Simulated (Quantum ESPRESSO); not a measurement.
# Collinear magnetic orders of CrBr2 with Quantum ESPRESSO

Does CrBr2 prefer parallel or opposed moments, or none?

Main program and level: Quantum ESPRESSO 7.5; PBE; plane waves with GBRV 1.5 PBE potentials, no spin-orbit coupling.

**1. The structure**

The structure is tetragonal, space group P4_2/mnm (No. 136). Conventional cell: a = 6.742 Å, b = 6.742 Å, c = 3.748 Å, α = 90.00°, β = 90.00°, γ = 90.00°. Cr has 6 Br at 2.55 to 3.03 Å nearest. Nearest to Br lie 3 Cr at 2.55 to 3.03 Å. Farther neighbours and most contacts between anions are not listed.

The cell comes from Materials Project 2023-11-01, a database of computed structures, and need not be the stable phase.

**2. Run 1 (ferro ++)**

The signs are those of the starting moments on the seeded atoms, the atoms that are given a moment.

pw.in

```
&CONTROL
  calculation = 'scf'
  prefix = 'pwscf'
  outdir = './tmp'
  pseudo_dir = './pseudo'
  disk_io = 'nowf'
/
&SYSTEM
  ibrav = 0
  celldm(1) = 8
  nat = 6
  ntyp = 2
  ecutwfc = 40
  ecutrho = 280
  nbnd = 41
  occupations = 'smearing'
  smearing = 'fd'
  degauss = 0.00734986
  nspin = 2
  starting_magnetization(1) = 0.2143
  starting_magnetization(2) = 0
/
&ELECTRONS
  conv_thr = 1.2d-08
  electron_maxstep = 150
  mixing_beta = 0.3
/
ATOMIC_SPECIES
Cr     51.9961 cr_pbe_v1.5.uspp.F.UPF
Br     79.9040 br_pbe_v1.4.uspp.F.UPF
CELL_PARAMETERS alat
   1.5925636207234    0.0000000000000    0.0000000000000
   0.0000000000000    1.5925636207234    0.0000000000000
   0.0000000000000    0.0000000000000    0.8853510985489
ATOMIC_POSITIONS crystal
Cr      0.0000000000    0.0000000000    0.0000000000
Cr      0.5000000000    0.5000000000    0.5000000000
Br      0.3180190000    0.3180190000    0.0000000000
Br      0.6819810000    0.6819810000    0.0000000000
Br      0.1819810000    0.8180190000    0.5000000000
Br      0.8180190000    0.1819810000    0.5000000000
K_POINTS automatic
6 6 6 0 0 0
```

Command:

```bash
> OMP_NUM_THREADS=1 mpirun -n 2 pw.x -nk 2 -in pw.in > pw.out
```

What it wrote:

```text
Program PWSCF v.7.5 starts

     Message from routine setup:
     using ibrav=0 with symmetry is DISCOURAGED, use correct ibrav instead

     K-points division:     npool     =       2
     Subspace diagonalization in iterative solution of the eigenvalue problem:

     G-vector sticks info
     --------------------
     sticks:   dense  smooth     PW     G-vecs:    dense   smooth      PW
     Sum        3593    2077    609                90813    39257    6279

     Using Slab Decomposition

     bravais-lattice index     =            0
     lattice parameter (alat)  =       8.0000  a.u.
     unit-cell volume          =    1149.6856 (a.u.)^3
     number of atoms/cell      =            6
     number of atomic types    =            2
     number of electrons       =        56.00
     number of Kohn-Sham states=           41
     kinetic-energy cutoff     =      40.0000  Ry
     charge density cutoff     =     280.0000  Ry
     scf convergence threshold =      1.2E-08
     mixing beta               =       0.3000
     number of iterations used =            8  plain     mixing
     Exchange-correlation=  SLA  PW   PBX  PBC
                           (   1   4   3   4   0   0   0)

     celldm(1)=   8.000000  celldm(2)=   0.000000  celldm(3)=   0.000000
     celldm(4)=   0.000000  celldm(5)=   0.000000  celldm(6)=   0.000000

     crystal axes: (cart. coord. in units of alat)
               a(1) = (   1.592564   0.000000   0.000000 )
               a(2) = (   0.000000   1.592564   0.000000 )
               a(3) = (   0.000000   0.000000   0.885351 )

     reciprocal axes: (cart. coord. in units 2 pi/alat)
               b(1) = (  0.627918  0.000000  0.000000 )
               b(2) = (  0.000000  0.627918  0.000000 )
               b(3) = (  0.000000  0.000000  1.129495 )

     PseudoPot. # 1 for Cr read from file:
     cr_pbe_v1.5.uspp.F.UPF
     Pseudo is Ultrasoft + core correction, Zval = 14.0
     Generated by new atomic code, or converted to UPF format
     Using radial grid of  857 points,  6 beta functions with:
                l(1) =   0
                l(2) =   0
                l(3) =   1
                l(4) =   1
                l(5) =   2
                l(6) =   2
     Q(r) pseudized with  8 coefficients,  rinner =    0.950   0.950   0.950
                                                       0.950   0.950

     PseudoPot. # 2 for Br read from file:
     br_pbe_v1.4.uspp.F.UPF
     Pseudo is Ultrasoft + core correction, Zval =  7.0
     Generated by new atomic code, or converted to UPF format
     Using radial grid of  879 points,  6 beta functions with:
                l(1) =   0
                l(2) =   0
                l(3) =   1
                l(4) =   1
                l(5) =   2
                l(6) =   2
     Q(r) pseudized with  8 coefficients,  rinner =    1.100   1.100   1.100
                                                       1.100   1.100

     atomic species   valence    mass     pseudopotential
     Cr               14.00    51.99610     Cr( 1.00)
     Br                7.00    79.90400     Br( 1.00)

     Starting magnetic structure
     atomic species   magnetization
     Cr              0.214
     Br              0.000

     16 Sym. Ops., with inversion, found ( 8 have fractional translation)

   Cartesian axes

     site n.     atom                  positions (alat units)
         1        Cr     tau(   1) = (   0.0000000   0.0000000   0.0000000  )
         2        Cr     tau(   2) = (   0.7962818   0.7962818   0.4426755  )
         3        Br     tau(   3) = (   0.5064655   0.5064655   0.0000000  )
         4        Br     tau(   4) = (   1.0860981   1.0860981   0.0000000  )
         5        Br     tau(   5) = (   0.2898163   1.3027473   0.4426755  )
         6        Br     tau(   6) = (   1.3027473   0.2898163   0.4426755  )

     number of k points=    40  Fermi-Dirac smearing, width (Ry)=  0.0073
                       cart. coord. in units 2pi/alat
        k(    1) = (   0.0000000   0.0000000   0.0000000), wk =   0.0046296
        k(    2) = (   0.0000000   0.0000000   0.1882492), wk =   0.0092593
        k(    3) = (   0.0000000   0.0000000   0.3764985), wk =   0.0092593
        k(    4) = (   0.0000000   0.0000000  -0.5647477), wk =   0.0046296
        k(    5) = (   0.0000000   0.1046531   0.0000000), wk =   0.0185185
        [... 35 further k-points ...]

     Dense  grid:    90813 G-vectors     FFT dimensions: (  72,  72,  40)

     Smooth grid:    39257 G-vectors     FFT dimensions: (  54,  54,  30)

     Check: negative core charge=   -0.000002
     Generating pointlists ...
     new r_m :   0.2489 (alat units)  1.9908 (a.u.) for type    1
     new r_m :   0.2489 (alat units)  1.9908 (a.u.) for type    2

     Initial potential from superposition of free atoms

     starting charge      53.9999, renormalised to      56.0000

     negative rho (up, down):  2.245E-03 1.450E-03
     Starting wfcs are   36 randomized atomic wfcs +    5 random wfcs

     Self-consistent Calculation

     iteration #  1     ecut=    40.00 Ry     beta= 0.30
     Davidson diagonalization with overlap
     ethr =  1.00E-02,  avg # of iterations =  6.4

     Threshold (ethr) on eigenvalues was too large:
     Diagonalizing with lowered threshold

     Davidson diagonalization with overlap
     ethr =  3.94E-04,  avg # of iterations =  3.4

     negative rho (up, down):  1.269E-03 2.321E-03

     total energy              =    -538.58659401 Ry
     estimated scf accuracy    <       0.26507198 Ry

     total magnetization       =     7.97 Bohr mag/cell
     absolute magnetization    =     8.07 Bohr mag/cell

     iteration #  2     ecut=    40.00 Ry     beta= 0.30
     Davidson diagonalization with overlap
     ethr =  4.73E-04,  avg # of iterations =  2.0

     negative rho (up, down):  4.208E-04 2.928E-03

     total energy              =    -538.62981053 Ry
     estimated scf accuracy    <       0.06691472 Ry

     total magnetization       =     8.00 Bohr mag/cell
     absolute magnetization    =     8.22 Bohr mag/cell

     iteration #  3     ecut=    40.00 Ry     beta= 0.30
     Davidson diagonalization with overlap
     ethr =  1.19E-04,  avg # of iterations =  3.1

     negative rho (up, down):  0.000E+00 5.955E-03

     total energy              =    -538.65105796 Ry
     estimated scf accuracy    <       0.02250615 Ry

     total magnetization       =     8.00 Bohr mag/cell
     absolute magnetization    =     8.25 Bohr mag/cell

     [... further iterations left out ...]

     iteration #  8     ecut=    40.00 Ry     beta= 0.30
     Davidson diagonalization with overlap
     ethr =  6.94E-09,  avg # of iterations =  1.7

     negative rho (up, down):  0.000E+00 9.953E-03

     total energy              =    -538.65920483 Ry
     estimated scf accuracy    <       0.00000073 Ry

     total magnetization       =     8.00 Bohr mag/cell
     absolute magnetization    =     8.42 Bohr mag/cell

     iteration #  9     ecut=    40.00 Ry     beta= 0.30
     Davidson diagonalization with overlap
     ethr =  1.30E-09,  avg # of iterations =  2.2

     negative rho (up, down):  0.000E+00 9.945E-03

     total energy              =    -538.65920619 Ry
     estimated scf accuracy    <       0.00000008 Ry

     total magnetization       =     8.00 Bohr mag/cell
     absolute magnetization    =     8.42 Bohr mag/cell

     iteration # 10     ecut=    40.00 Ry     beta= 0.30
     Davidson diagonalization with overlap
     ethr =  1.48E-10,  avg # of iterations =  3.0

     negative rho (up, down):  0.000E+00 9.947E-03

     total energy              =    -538.65920670 Ry
     estimated scf accuracy    <       0.00000019 Ry

     total magnetization       =     8.00 Bohr mag/cell
     absolute magnetization    =     8.42 Bohr mag/cell

     iteration # 11     ecut=    40.00 Ry     beta= 0.30
     Davidson diagonalization with overlap
     ethr =  1.48E-10,  avg # of iterations =  2.5

     negative rho (up, down):  0.000E+00 9.947E-03

     Magnetic moment per site  (integrated on atomic sphere of radius R)
     atom   1 (R=0.249)  charge= 12.1106  magn=  3.5342
     atom   2 (R=0.249)  charge= 12.1106  magn=  3.5342
     atom   3 (R=0.249)  charge=  4.8750  magn= -0.0241
     atom   4 (R=0.249)  charge=  4.8750  magn= -0.0241
     atom   5 (R=0.249)  charge=  4.8750  magn= -0.0241
     atom   6 (R=0.249)  charge=  4.8750  magn= -0.0241

     End of self-consistent calculation

     [... lines left out ...]
     the Fermi energy is     5.2760 ev

!    total energy              =    -538.65920722 Ry
     estimated scf accuracy    <          1.2E-09 Ry
     smearing contrib. (-TS)   =      -0.00149195 Ry
     internal energy E=F+TS    =    -538.65771527 Ry

     The total energy is F=E-TS. E is the sum of the following terms:
     one-electron contribution =    -311.32328155 Ry
     hartree contribution      =     171.31353536 Ry
     xc contribution           =    -149.84531544 Ry
     ewald contribution        =    -248.80265363 Ry

     total magnetization       =     8.00 Bohr mag/cell
     absolute magnetization    =     8.42 Bohr mag/cell

     convergence has been achieved in  11 iterations

=------------------------------------------------------------------------------=
   JOB DONE.
=------------------------------------------------------------------------------=
```

The job ended after 3.8 min (2 MPI ranks of Arm Neoverse V1, shared host; peak memory 0.71 GiB).

Spin moment in the atom's sphere by atom:

```tsv
atom	spin moment in the atom's sphere (μB)
Cr1	3.53
Cr2	3.53
Br3	-0.02
Br4	-0.02
Br5	-0.02
Br6	-0.02
```

This step gave:

```
smearing term TS       : 0.02030 eV
magnetization          : 8 μB
absolute magnetization : 8.422 μB
final state            : ferromagnetic
```

[end of part 1 of 2]

[Logs and program files are shortened in this print: banners, set-up blocks, solver, clock and traceback lines can be left out without a mark of their own.]

[Logs are printed without paths, hosts, clocks, repeated set-up lines and the standing remarks that a program may print on its own settings, such as how far it seeks lower states.]

[Hosts, paths, dates, database ids (printed as entryN), source tags and the programs' standing remarks are cut or masked in the printed files.]

[Where a cell is said to come from a database of computed structures, the database is the Materials Project.]
